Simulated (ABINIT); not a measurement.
# RbCl (Fm-3m): changed settings of a GW run in ABINIT

Aim: change inputs of a GW run on RbCl (Fm-3m) and see what moves.

Calculated with ABINIT 10.8.3; PBE and many-body steps on it, plane waves.

This is a report of a sequence of runs, with most program output left out.

## (1) The structure

Symmetry: Fm-3m, No. 225, cubic system. Conventional cell: a = 6.579 Å, b = 6.579 Å, c = 6.579 Å, α = 90.00°, β = 90.00°, γ = 90.00°. Rb has 6 Cl at 3.29 Å nearest. Cl has 6 Rb at 3.29 Å nearest. Farther neighbours and most contacts between anions are not listed.

The cell and positions come from the Crystallography Open Database and are kept as given unless a step says otherwise.

## (2) Screening, 4×4×4 mesh, 275 bands, screening to 217.7 eV

This step: ABINIT 10.8.3; RPA screening on PBE, plane waves, norm-conserving pseudopotentials.

The RPA dielectric matrix is built and inverted for each q.

The input, run.abi:

```
acell 3*1.0 Angstrom
rprim 
  -0.000000000000 3.289500000000 3.289500000000
  3.289500000000 -0.000000000000 3.289500000000
  3.289500000000 3.289500000000 -0.000000000000
ntypat 2
znucl 37 17
natom 2
typat 1 2
xred 
  0.000000000000 0.000000000000 0.000000000000
  0.500000000000 0.500000000000 0.500000000000
pp_dirpath "pseudos"
pseudos "Rb.upf, Cl.upf"
ecut 25
ngkpt 4 4 4
nshiftk 1
shiftk 0 0 0
kptopt 1
chksymbreak 0
istwfk *1
occopt 1
irdwfk 1
optdriver 3
nband 275
ecuteps 8
inclvkb 2
awtr 1
symchi 1
indata_prefix "in"
outdata_prefix "out"
tmpdata_prefix "tmp"
```

The run is started by

```bash
$ OMP_NUM_THREADS=1 mpirun -n 4 abinit run.abi > log
```

Wall time 84 s (4 MPI ranks of Arm Neoverse V2, shared host); peak memory 1.7 GiB; 5.6 min of CPU time.

Numbers from this step:

| Property | Result |
| --- | --- |
| ε∞ with local fields, on this mesh, along the program's q direction | 2.189 |
| the same without local fields | 2.601 |
| plasma frequency | 17.60 eV |
| plane waves in the screening matrix | 531 |

Local fields lower ε∞ by 16 %.

## (3) Base

The self-energy is evaluated for the states that the input lists, and the levels follow from it, in one-shot runs by the linearised quasiparticle equation.

This step: G0W0 on PBE, plane waves, norm-conserving pseudopotentials.

run.abi: that of step 2 with these lines changed.

```diff
@@ -23,8 +23,15 @@
 irdwfk 1
-optdriver 3
+optdriver 4
 nband 275
+gwcalctyp 0
+ecutsigx 25
+symsigma 1
+nkptgw 1
+kptgw 
+  0.0000000000 0.0000000000 0.0000000000
+bdgw 
+  6 12
 ecuteps 8
-inclvkb 2
-awtr 1
-symchi 1
+irdscr 1
+ppmodel 1
 indata_prefix "in"
```

It took 43 s on 4 MPI ranks; peak memory 2.1 GiB; 2.8 min of CPU time.

This step gave:

- G0W0 gap on the points computed: 7.857 eV
- starting gap on the mesh: 5.003 eV
- k of the valence top: 0, 0, 0
- k of the conduction bottom: 0, 0, 0
- Z at the valence top: 0.805
- Z at the conduction bottom: 0.875
- least direct G0W0 gap on the computed points: 7.857 eV

The gap on the mesh goes from 5.00 eV to 7.86 eV, a correction of +2.85 eV.

## (4) Scissors in G

run.abi: that of step 3 with these lines changed.

```diff
@@ -36,2 +36,3 @@
 ppmodel 1
+mbpt_sciss 0.5 eV
 indata_prefix "in"
```

Run time: 43 s. Hardware: 4 MPI ranks; peak memory 2.1 GiB.

This step gave:

```yaml
g0w0_gap_on_the_points_computed: 7.897 eV
starting_gap_on_the_mesh: 5.003 eV
k_of_the_valence_top: 0, 0, 0
k_of_the_conduction_bottom: 0, 0, 0
z_at_the_valence_top: 0.806
z_at_the_conduction_bottom: 0.875
least_direct_g0w0_gap_on_the_computed_points: 7.897 eV
```

## (5) Broadening of the poles

run.abi: that of step 4 with these lines changed.

```diff
@@ -36,3 +36,3 @@
 ppmodel 1
-mbpt_sciss 0.5 eV
+zcut 0.5 eV
 indata_prefix "in"
```

It took 43 s on 4 MPI ranks; peak memory 2.1 GiB; 2.8 min of CPU time.

Numbers from this step:

| Property | Result |
| --- | --- |
| G0W0 gap on the points computed | 7.857 eV |
| starting gap on the mesh | 5.003 eV |
| k of the valence top | 0, 0, 0 |
| k of the conduction bottom | 0, 0, 0 |
| least direct G0W0 gap on the computed points | 7.857 eV |

Against G0W0 in ABINIT (4×4×4 mesh, 275 bands, screening to 217.7 eV, Godby-Needs plasmon pole), the gap moves by +0.000 eV.

## (6) Fewer bands in the self-energy

run.abi: that of step 5 with these lines changed.

```diff
@@ -24,3 +24,3 @@
 optdriver 4
-nband 275
+nband 14
 gwcalctyp 0
@@ -36,3 +36,2 @@
 ppmodel 1
-zcut 0.5 eV
 indata_prefix "in"
```

Run time: 4.7 s. Hardware: 4 MPI ranks; peak memory 0.98 GiB.

Numbers from this step:

| Quantity | Value |
| --- | --- |
| G0W0 gap on the points computed | 7.131 eV |
| starting gap on the mesh | 5.003 eV |
| k of the valence top | 0, 0, 0 |
| k of the conduction bottom | 0, 0, 0 |
| Z at the valence top | 0.83 |
| Z at the conduction bottom | 0.894 |
| least direct G0W0 gap on the computed points | 7.131 eV |

## (7) Exchange cutoff

run.abi: that of step 6 with these lines changed.

```diff
@@ -24,5 +24,5 @@
 optdriver 4
-nband 14
+nband 275
 gwcalctyp 0
-ecutsigx 25
+ecutsigx 50
 symsigma 1
```

Run time: 43 s. Hardware: 4 MPI ranks; peak memory 2.2 GiB; 2.8 min of CPU time.

Numbers from this step:

```yaml
g0w0_gap_on_the_points_computed: 7.857 eV
starting_gap_on_the_mesh: 5.003 eV
k_of_the_valence_top: 0, 0, 0
k_of_the_conduction_bottom: 0, 0, 0
z_at_the_valence_top: 0.805
z_at_the_conduction_bottom: 0.875
least_direct_g0w0_gap_on_the_computed_points: 7.857 eV
```

## (8) Smaller part of the screening matrix

run.abi: that of step 7 with these lines changed.

```diff
@@ -26,3 +26,3 @@
 gwcalctyp 0
-ecutsigx 50
+ecutsigx 25
 symsigma 1
@@ -33,3 +33,3 @@
   6 12
-ecuteps 8
+ecuteps 4
 irdscr 1
```

Elapsed: 7 s, on 4 MPI ranks; peak memory 1 GiB.

This step gave:

| Item | Value |
| --- | --- |
| G0W0 gap on the points computed | 7.749 eV |
| starting gap on the mesh | 5.003 eV |
| k of the valence top | 0, 0, 0 |
| k of the conduction bottom | 0, 0, 0 |
| Z at the valence top | 0.809 |
| Z at the conduction bottom | 0.876 |
| least direct G0W0 gap on the computed points | 7.749 eV |

## (9) More bands than the file holds

run.abi: that of step 8 with these lines changed.

```diff
@@ -24,3 +24,3 @@
 optdriver 4
-nband 275
+nband 825
 gwcalctyp 0
@@ -33,3 +33,3 @@
   6 12
-ecuteps 4
+ecuteps 8
 irdscr 1
```

It took 1.7 s on 4 MPI ranks; peak memory 0.06 GiB.

The run stopped with an error after 1.7 s.

The program's words: Number of bands stored WFK file is less than required. WFK mband: 283, self-energy nband: 825

The fault put into this input: more bands than the file holds.

## (10) Exchange cutoff of one hartree

run.abi: that of step 9 with these lines changed.

```diff
@@ -24,5 +24,5 @@
 optdriver 4
-nband 825
+nband 275
 gwcalctyp 0
-ecutsigx 25
+ecutsigx 1
 symsigma 1
```

The job ended after 2.7 s (4 MPI ranks; peak memory 0.22 GiB).

The run ended normally, though the input holds a fault or crude settings.

The fault put into this input: exchange cutoff of one hartree. It printed a gap of 5.08 eV, an artefact of the input.

## (11) Side by side

Times are wall times on 4 MPI ranks of Arm Neoverse V2, shared host, good to a factor of about two. A run's time includes the screening step that it read.

| run | mesh | bands | screening cutoff (eV) | DFT gap (eV) | gap on the mesh (eV) | direct (eV) | ε∞ used | time |
| --- | --- | --- | --- | --- | --- | --- | --- | --- |
| base | 4×4×4 | 275 | 217.7 | 5.003 | 7.857 | 7.857 | 2.19 | 2.1 min |
| scissors in G | 4×4×4 | 275 | 217.7 | 5.003 | 7.897 | 7.897 | 2.19 | 2.1 min |
| broadening of the poles | 4×4×4 | 275 | 217.7 | 5.003 | 7.857 | 7.857 | 2.19 | 2.1 min |
| fewer bands in the self-energy | 4×4×4 | 14 | 217.7 | 5.003 | 7.131 | 7.131 | 2.19 | 89 s |
| exchange cutoff | 4×4×4 | 275 | 217.7 | 5.003 | 7.857 | 7.857 | 2.19 | 2.1 min |
| smaller part of the screening matrix | 4×4×4 | 275 | 108.8 | 5.003 | 7.749 | 7.749 | 2.19 | 91 s |

## (12) Summary of results

```yaml
base: 7.857 eV
scissors_in_g: 7.897 eV
broadening_of_the_poles: 7.857 eV
fewer_bands_in_the_self_energy: 7.131 eV
exchange_cutoff: 7.857 eV
smaller_part_of_the_screening_matrix: 7.749 eV
known_limits: not at the basis limit; no spin-orbit coupling
```

Scissors in G: +0.040 eV against base (keys changed: mbpt_sciss). Broadening of the poles: no change against base (keys changed: zcut). Fewer bands in the self-energy: −0.726 eV against base (keys changed: nband). Exchange cutoff: no change against base (keys changed: ecutsigx). Smaller part of the screening matrix: −0.108 eV against base (keys changed: ecuteps). Bands and cutoff are finite, so the gap is not at the basis limit. The miss can reach some tenths of an eV and take either sign; the mesh is an error of its own. In the G0W0 runs levels were corrected at 1 k point alone, so a gap called «on the mesh» is the least over those, and an edge elsewhere would be missed. The many-body steps are scalar-relativistic: spin-orbit coupling is not in them.

[Paths, hosts, dates, memory and timing lines, banners, echoed tables and standing remarks are left out of the program output.]

[Logs are printed without paths, hosts, clocks, repeated set-up lines and the standing remarks that a program may print on its own settings, such as how far it seeks lower states.]

[Runs of the session that timed out or met a known fault of the program may be left out.]

[Hosts, paths, dates, database ids (printed as entryN), source tags and the programs' standing remarks are cut or masked in the printed files.]

[G0W0 gaps are taken among the corrected bands and points alone; a level outside them can change the order at an edge.]

[Where the unnamed code stands beside ABINIT at settings called matched, ABINIT's density can come from a denser mesh and the files from another edition; pairs whose starting gaps differed by over 0.03 eV were left out, so agreement reads better than it is.]
